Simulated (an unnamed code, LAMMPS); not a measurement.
## Glassy 71SiO2-12Al2O3-17CaO (mol %) (74 atoms): a reference run and its variants

Density of this cell: 2.70 g/cm³. The cell holds 74 atoms: 17 Si, 6 Al, 4 Ca and 47 O. Its edges and angles: a = 9.844 Å, b = 9.844 Å, c = 9.844 Å, α = 90.0°, β = 90.0°, γ = 90.0°. 74 atoms (17 Si, 6 Al, 4 Ca, 47 O) placed at random at 2.49 g/cm³, melted at 4000 K for 10 ps at fixed volume with the Morse and Coulomb pair potential with partial charges (Pedone, Malavasi, Menziani, Cormack and Segre, J. Phys. Chem. B 110, 11780 (2006)). Quenched from 4000 K to 300 K at 500 K/ps and fixed volume, held 10 ps at zero pressure.

Geometry: as built.

Reference run: Kohn-Sham DFT, PBE, PAW (set soft_2), plane waves (unnamed code), cutoff 420 eV, Γ point, gaussian smearing of 0.05 eV.

| Item | Value |
| --- | --- |
| r.m.s. force component | 1.527 eV/Å |
| pressure | 6.561 GPa |
| gap (highest filled to lowest empty level) | 2.777 eV |
| SCF cycles | 10 |
| time | 13 s on 4 threads of Arm Neoverse V2, shared host |

**Question.** The same geometry is run again with each of these changes. How far do the results move, and how long does each run take?
- functional r2SCAN (500 eV)
- cutoff 350 eV
- charge -1 (smearing 0.025 eV, spin polarised)
- cutoff 300 eV
- support functions low
- k-mesh 2×2×2
- functional PBE0
- own harder PAW set (930 eV)
- total_charge = 1

Differences are against the plane-wave reference (Kohn-Sham DFT, PBE, PAW (set soft_2), plane waves), whose r.m.s. force component is 1.53 eV/Å. Energies are set beside the reference only for runs with its functional, potentials and electron count. The program adds a Pulay correction for the finite basis to its stress, so pressure follows the cutoff otherwise than in a code without one. Times are for 4 threads of Arm Neoverse V2, shared host. The reference's time includes ELF and grids, which some other runs skip.

| run | Δ force, r.m.s. (meV/Å) | share of r.m.s. force (%) | Δ energy (meV/atom) | Δ pressure (GPa) | Δ gap (eV) | cycles | time | host memory (GiB) |
| --- | --- | --- | --- | --- | --- | --- | --- | --- |
| reference | - | - | - | - | - | 10 | 13 s | 1.1 |
| functional r2SCAN (500 eV) | 138 | 9.01 | - | -4.85 | 0.483 | 10 | 29 s | 2.3 |
| cutoff 350 eV | 9.28 | 0.608 | 57.2 | -0.120 | -0.0052 | 10 | 7.9 s | 0.93 |
| charge -1 (smearing 0.025 eV, spin polarised) | 207 | 13.6 | - | - | - | 18 | 27 s | 1.7 |
| cutoff 300 eV | 35.5 | 2.33 | 309 | 0.111 | -0.01 | 10 | 6.2 s | 0.80 |
| support functions low | 0.895 | 0.0586 | -4.40 | 0.0025 | 0.001 | 13 | 96 s | 2.2 |
| k-mesh 2×2×2 | 6.88 | 0.451 | -1.35 | 0.013 | 0.001 | 10 | 92 s | 5.4 |
| functional PBE0 | 174 | 11.4 | - | -4.99 | 2.26 | 17 | 2.1 min | 2.3 |
| own harder PAW set (930 eV) | 7.47 | 0.489 | - | -0.0587 | -0.001 | 15 | 50 s | 3.6 |
| total_charge = 1 | 169 | 11.1 | - | - | - | 38 | 63 s | 1.3 |

Among the changes of functional, dispersion, potentials or spin set against this reference, functional PBE0 moves the forces most, by 174 meV/Å r.m.s. (11 %). Among numerical settings the force difference runs from 0.90 meV/Å (support functions low) to 36 meV/Å (cutoff 300 eV). At 74 atoms the run with support functions low takes roughly 7.2 times the time of plane waves (whose run also made extra analyses, so the like-for-like ratio is larger), in 13 SCF cycles against 10. Differences between support functions and plane waves include what basis error the plane-wave run still has. The gap changes by +2.26 eV with PBE0. 

[Hosts, paths, dates, database ids (printed as entryN), source tags and the programs' standing remarks are cut or masked in the printed files.]
